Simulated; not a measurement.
# V_K in KBr (Fm-3m), charge +1, part 2 of 2

How does the lattice of KBr (Fm-3m) respond to V_K at charge +1, and which states lie at the filling edge? The model is a cell of 54 host atoms with 1 K taken out.

Plane-wave PAW DFT, PBEsol; relaxation and single points of a defect supercell at fixed charge in a uniform background.

So far: Set-up; Relaxing the atoms, PBEsol.

### Step 3. Levels and charges at this geometry

Level of this step: plane-wave PAW DFT, PBEsol; single point of a charged defect supercell on the structure relaxed with PBEsol; PAW set soft_1.

Defect states can disperse in a cell of this size, so the energy is taken again at a 2×2×2 shifted mesh, on the relaxed structure. This run also reports how far each state near the gap is spread, and the spin density at the nuclei.

The sampling is now a 2×2×2 shifted mesh.

qp1_M2.point/input.yaml

```yaml
crystal:
  checkpoint: "../qp1_M2.relax.run"
  host: checkpoint
total_charge: 1
basis:
  ecutwfc: 420
  xc_grid: 2
hamiltonian:
  xc: pbesol
  pseudopotentials: { kind: paw, paw: { folder: soft_1 }, xc_functional: pbe }
kpoints:
  mp_grid: { grid: [2, 2, 2], shift: [0.5, 0.5, 0.5] }
magnetization:
  spin_polarized: true
  initial_magnetization: 2
  spin_locking: { lock_magnetization: hard }
scf:
  occupations: { method: fermi_dirac, width: 0.01 }
  max_iter: 80
output:
  forces: true
  eigenvalues: true
  charged_corrections:
    epsilon: 2.62
    static_epsilon: 5.31
    defect_position: [0.666667, 0.666667, 0.333333]
  eigenstates: { localisation: true }
  populations: true
  efg: {}
checkpoint:
  read: "../qp1_M2.relax.run"
  write: "../qp1_M2.point.run"
  compress: false
  write_wavefunctions: false
  write_every: 100000
```

Command:

```sh
dft run input.yaml --threads 8 --pin off --max-ram 15073MiB --backend cpu --events-out ev --progress --plain --runs-dir out
```

Numbers of over 12 decimals in the logs are rounded to 6 here.

What it wrote:

```text
[...]
crystal.checkpoint: the structure is that of <dir>, a `relax` run, at its step 4: its result, under pbesol at a charge of 1 e; 53 atoms read, 0 with a starting moment; crystal.structure_sha256 for this input is
[...]
Crystal: 53 atoms, lattice volume = 1896.768 Å³
Basis set: ecut = 420 eV, 37117 PW (Γ), exchange–correlation on 192×192×192 points (8 copies of the dense FFT grid, shifted against one another)
Bands: 265, of which v1, the nominal top of the filled ones, is band 211 counted from 1 (210 counted from 0)
Symmetry: 1 space group operations
[...]
k-points: 4 of 8 (time reversal used)
[...]
Starting moments: Σ|m| = 2 μB on 53 of 53 sites; this step starts from the density that it was given
[...]
SCF iter   1: F=—  HF=-113391.924848 eV  |F-HF|=—  |Δ(HF+E_count)|=         —  Δρ=1.53e-3 (↑3.95e-5 ↓1.53e-3)  dr2=1.00e-1  dr2_m=1.04e-2  M=2.000 μB ∫|m|=2.050 μB  β_m=0.30  ethr=2.39e-5  ⟨swp⟩=13.4  Hψ=17366  notcnv=0  defer=23
[...]
spin=Collinear: Kerker preconditioning applied to the charge; magnetization (m = ρ↑ − ρ↓) channel mixes plain (no charge-response kernel on spin).
SCF iter   2: F=—  HF=-113391.919887 eV  |F-HF|=—  |Δ(HF+E_count)|=   4.96e-3  Δρ=8.66e-4 (↑7.14e-5 ↓8.66e-4)  dr2=2.94e-2  dr2_m=3.30e-3  M=2.000 μB ∫|m|=2.045 μB  β_m=0.47  ethr=2.38e-5  ⟨swp⟩=1.0  Hψ=2440  notcnv=0  defer=19
[...]
SCF iter  17: F=-113391.916687 eV  HF=-113391.916687 eV  |F-HF|=1.85e-9  |Δ(HF+E_count)|=   1.56e-9  Δρ=2.17e-7 (↑8.91e-8 ↓2.17e-7)  dr2=4.17e-9  dr2_m=2.19e-10  M=2.000 μB ∫|m|=2.042 μB  ethr=8.87e-12  ⟨swp⟩=2.0  Hψ=3843  notcnv=0
SCF 1 converged in 17 iterations: F = -113391.916687 eV  dr2 = 4.17e-9
[...]
SCF converged after 17 iterations
Stability checked in part: among states of this total moment the steps that led to this state did not find it unstable. No probe was made; neither looks for a lower state of another moment (fixed_total_moment; see scf.lower_state_search)
Magnetization: 2.0000 μB (212.0000 up, 210.0000 down)
Absolute magnetization: 2.0307 μB (∫|ρ↑−ρ↓|, with the PAW one-centre terms)
[...]
Per-site moments (μB) at R_I (Å): [(0.00160217, 1.314224), (0.051623, 1.351385), (0.00015209, 1.347872), [... 50 left out ...]
Free energy (F): -113391.916687 eV
[...]
Internal energy: -113391.899935 eV  (E = F + TS)
E sigma→0 (E₀):  -113391.908311 eV
Entropy (-TS):   -0.016752 eV (-0.316 meV/atom)
Fermi energy:    0.885260 (↑ 3.223829, ↓ 0.882683) eV
[...]
--- Forces (eV/Å), atoms counted from 1 ---
  atom   1  K     -0.00813062    -0.00737341     0.01279873
  atom   2  Br    -0.00294947    -0.00096251    -0.00327285
  [... 6 atoms left out ...]
  atom   9  K     -0.00806183     0.00624362    -0.00034286
  [... 11 atoms left out ...]
  atom  21  K      0.00750839    -0.00615060    -0.00278023
  [... 6 atoms left out ...]
  atom  28  Br     0.00033413    -0.00310704    -0.00024069
  [... 3 atoms left out ...]
  atom  32  Br    -0.00170075     0.00083177    -0.00112840
  [... 1 atom left out ...]
  atom  34  Br    -0.00164803     0.00281874     0.00653452
  atom  35  K      0.00528330     0.00106266    -0.00425217
  [... 1 atom left out ...]
  atom  37  K     -0.00281829    -0.00902998     0.00477350
  [... 6 atoms left out ...]
  atom  44  Br     0.00185752     0.00075575     0.00165245
  [... 1 atom left out ...]
  atom  46  Br     0.00345763    -0.00334152     0.00293558
  [... 3 atoms left out ...]
  atom  50  Br     0.00134987     0.00206380    -0.00474841
  [... 3 atoms left out ...]
  max |Σ_I F_I| component: 3.72e-6 eV/Å
--- PAW observables at the nuclei: V_zz in 10²¹ V/m², potentials from the cell's mean, atoms counted from 1 ---
  [... 16 lines on atoms farther from the defect left out ...]
  atom   9  K  V_zz =    -0.098241   η = 0.6808   by run symmetry: allowed
            electrostatic potential = -2062.694076 V   contact ρ = 34984.645058 e/Å³   contact ρ_s (e/Å³): all electrons -0.014172, valence -0.013690
  [... 22 lines on atoms farther from the defect left out ...]
  atom  21  K  V_zz =    -0.086072   η = 0.7110   by run symmetry: allowed
[...]
atom  28  Br V_zz =    +6.460591   η = 0.0678   by run symmetry: allowed
[...]
atom  32  Br V_zz =    +6.402851   η = 0.0673   by run symmetry: allowed
[...]
atom  34  Br V_zz =    +6.424721   η = 0.0678   by run symmetry: allowed
[...]
atom  35  K  V_zz =    -0.092736   η = 0.5372   by run symmetry: allowed
[...]
atom  37  K  V_zz =    -0.091419   η = 0.8123   by run symmetry: allowed
[...]
atom  44  Br V_zz =    +6.384925   η = 0.0662   by run symmetry: allowed
[...]
atom  46  Br V_zz =    +6.316646   η = 0.0681   by run symmetry: allowed
[...]
atom  50  Br V_zz =    +6.345674   η = 0.0657   by run symmetry: allowed
[...]
--- Charged-cell corrections in eV (Makov–Payne, q = +1.000 e, ε = 2.620 of the electrons, 5.310 with the ions) ---
[...]
E_corr1          = +0.641193  (monopole, q²α_M/2εL)
  F Makov-Payne    = n/a  (the rows are of the electrons' constant alone; dft place-levels tells what screens the charge)
[...]
--- Band table (eV; the first three rows and the last of 8) ---
[...]
[... further k-points left out ...]
--- Löwdin populations: 53 sites ---
  site symbol       q [e]    m [muB]
     0      K      8.2815    -0.0006
     1     Br      7.6169     0.0594
  [... 6 atoms left out ...]
     8      K      8.2743    -0.0009
  [... 11 atoms left out ...]
    20      K      8.2744    -0.0009
  [... 6 atoms left out ...]
    27     Br      7.5516     0.1626
  [... 3 atoms left out ...]
    31     Br      7.5523     0.1616
  [... 1 atom left out ...]
    33     Br      7.5523     0.1617
    34      K      8.2745    -0.0010
  [... 1 atom left out ...]
    36      K      8.2743    -0.0009
  [... 6 atoms left out ...]
    43     Br      7.5525     0.1614
  [... 1 atom left out ...]
    45     Br      7.5532     0.1604
  [... 3 atoms left out ...]
    49     Br      7.5529     0.1609
  [... 3 atoms left out ...]
  spilling = 0.003272 (of n_electrons = 422.000000)
```

Run time: 3.5 min. Hardware: 8 threads of Arm Neoverse V2, shared host; peak memory 12 GiB.

Under PBEsol at a 2×2×2 shifted mesh the largest force component on this structure is 0.01 eV/Å.

States next to the filling edge at the first k-point, on the run's own zero (eigenstates.tsv). The participation number counts the atoms that a state is spread over, of 53; bands count from 0.

```csv
spin,band,energy (eV),occupation,participation,largest share on,share
down,204,0.749,1.00,24.3,Br40,0.06
down,205,0.774,1.00,17.4,Br46,0.12
down,206,0.774,1.00,17.3,Br50,0.13
down,207,0.854,0.95,24.8,Br44,0.06
down,208,0.866,0.84,9.1,Br32,0.20
down,209,0.866,0.84,9.1,Br28,0.16
down,210,0.938,0.00,25.8,Br32,0.06
down,211,0.938,0.00,25.8,Br28,0.06
down,212,5.574,0.00,52.7,K3,0.02
down,213,6.655,0.00,52.5,K25,0.02
down,214,7.030,0.00,49.8,Br6,0.03
up,206,0.699,1.00,21.8,Br30,0.09
up,207,0.735,1.00,19.3,Br50,0.11
up,208,0.736,1.00,19.2,Br46,0.11
up,209,0.796,1.00,29.5,Br30,0.04
up,210,0.875,1.00,29.2,Br26,0.04
up,211,0.875,1.00,29.2,Br26,0.04
up,212,5.566,0.00,52.7,K3,0.02
up,213,6.644,0.00,52.6,K25,0.02
up,214,7.023,0.00,49.8,Br6,0.03
up,215,7.024,0.00,49.8,K3,0.03
up,216,7.042,0.00,49.3,K25,0.03
```

Valence electrons by atom (Löwdin), nearest atoms first, with the excess over far atoms of the same element, which can also hold differences between inequivalent host sites (the log counts sites from 0):

```csv
atom,distance from the centre (Å),electrons,excess
Br34,3.39,7.552,-0.066
Br28,3.39,7.552,-0.067
Br32,3.39,7.552,-0.066
Br46,3.40,7.553,-0.065
Br50,3.40,7.553,-0.065
Br44,3.40,7.552,-0.066
K37,4.59,8.274,-0.005
K21,4.59,8.274,-0.005
```

The largest moments in the atoms' spheres: Br28 0.14, Br34 0.13, Br32 0.13, Br44 0.13, Br50 0.13, Br46 0.13 μB.

Isotropic hyperfine couplings from the contact spin densities (Fermi contact term with core polarisation, no dipolar part), the largest:

```csv
atom,isotope,distance from the centre (Å),contact spin density (e/Å³),A (MHz)
Br28,79Br,3.39,-0.0751,-6.3
Br34,79Br,3.39,-0.0748,-6.2
Br44,79Br,3.40,-0.0747,-6.2
Br32,79Br,3.39,-0.0747,-6.2
Br50,79Br,3.40,-0.0747,-6.2
Br46,79Br,3.40,-0.0743,-6.2
Br18,79Br,7.32,-0.0270,-2.2
Br4,79Br,7.32,-0.0267,-2.2
Br24,79Br,7.32,-0.0265,-2.2
Br42,79Br,7.32,-0.0265,-2.2
```

From the caveats of place-levels on the PBEsol run of this state at a 2×2×2 shifted mesh, each cut to its opening words:

- charge +1 (2 μB): it parts from the run at its places by a charge that spreads by about 4.4 Å along one vector (2 Å or more is wide), by its potential at epsilon 2.62, taken for [...]
- charge +1 (2 μB): its alignment with the host at atomic sites is doubtful: the cell is too small to show whether the defect's potential has decayed: take a larger one

### Step 4. Results

```json
{"charge": "+1", "total moment": "2.00 μB, locked in the input", "energy gained in the first finished relaxation of this state as set up": "0.14 eV, from the randomly displaced start", "largest displacement from the ideal sites": "0.13 Å", "atoms nearest to the centre": "Br 3.39, Br 3.39, Br 3.39, Br 3.40, Br 3.40, Br 3.40 Å", "states at the filling edge": "filled in part", "largest moment in an atom's sphere": "0.14 μB on Br28; 5 others come within a tenth of that"}
```

What this shows: At charge +1 the cell relaxes by 0.14 eV from its start (a figure that depends in part on that start) in its first finished relaxation; after the last one (PBEsol) atoms stand up to 0.13 Å from the ideal sites. place-levels (PBEsol) holds charge +1 at 0 μB (lowest) and 2 μB (0.01 eV over the lowest), and puts (+1/0) at 0.00 eV (with band filling) above the valence top, with a gap of 4.34 eV. The energy fell by 0.138 eV from the randomly displaced start; against the sites as typed, Br50 ends farthest off, by 0.13 Å, once the mean shift is taken out. Under PBEsol at a 2×2×2 shifted mesh, some levels at the filling edge are filled in part, under a smearing of 0.01 eV. Under PBEsol the spin or a carrier reads as spread out; as far as it is, those hyperfine couplings shrink as the cell grows and aren't those of a centre alone. Keep in mind: PBEsol makes the gap too small and tends to spread out bound carriers.

[Logs are printed without paths, hosts, clocks, repeated set-up lines and the standing remarks that a program may print on its own settings, such as how far it seeks lower states.]

[Hosts, paths, dates, database ids (printed as entryN), source tags and the programs' standing remarks are cut or masked in the printed files.]

[A defect's name tells the site on which it was built; relaxed atoms can leave that site.]

[For some hosts the program warned that the k-mesh of the response run may be too coarse for force constants and the static dielectric constant; such warnings are not shown here.]
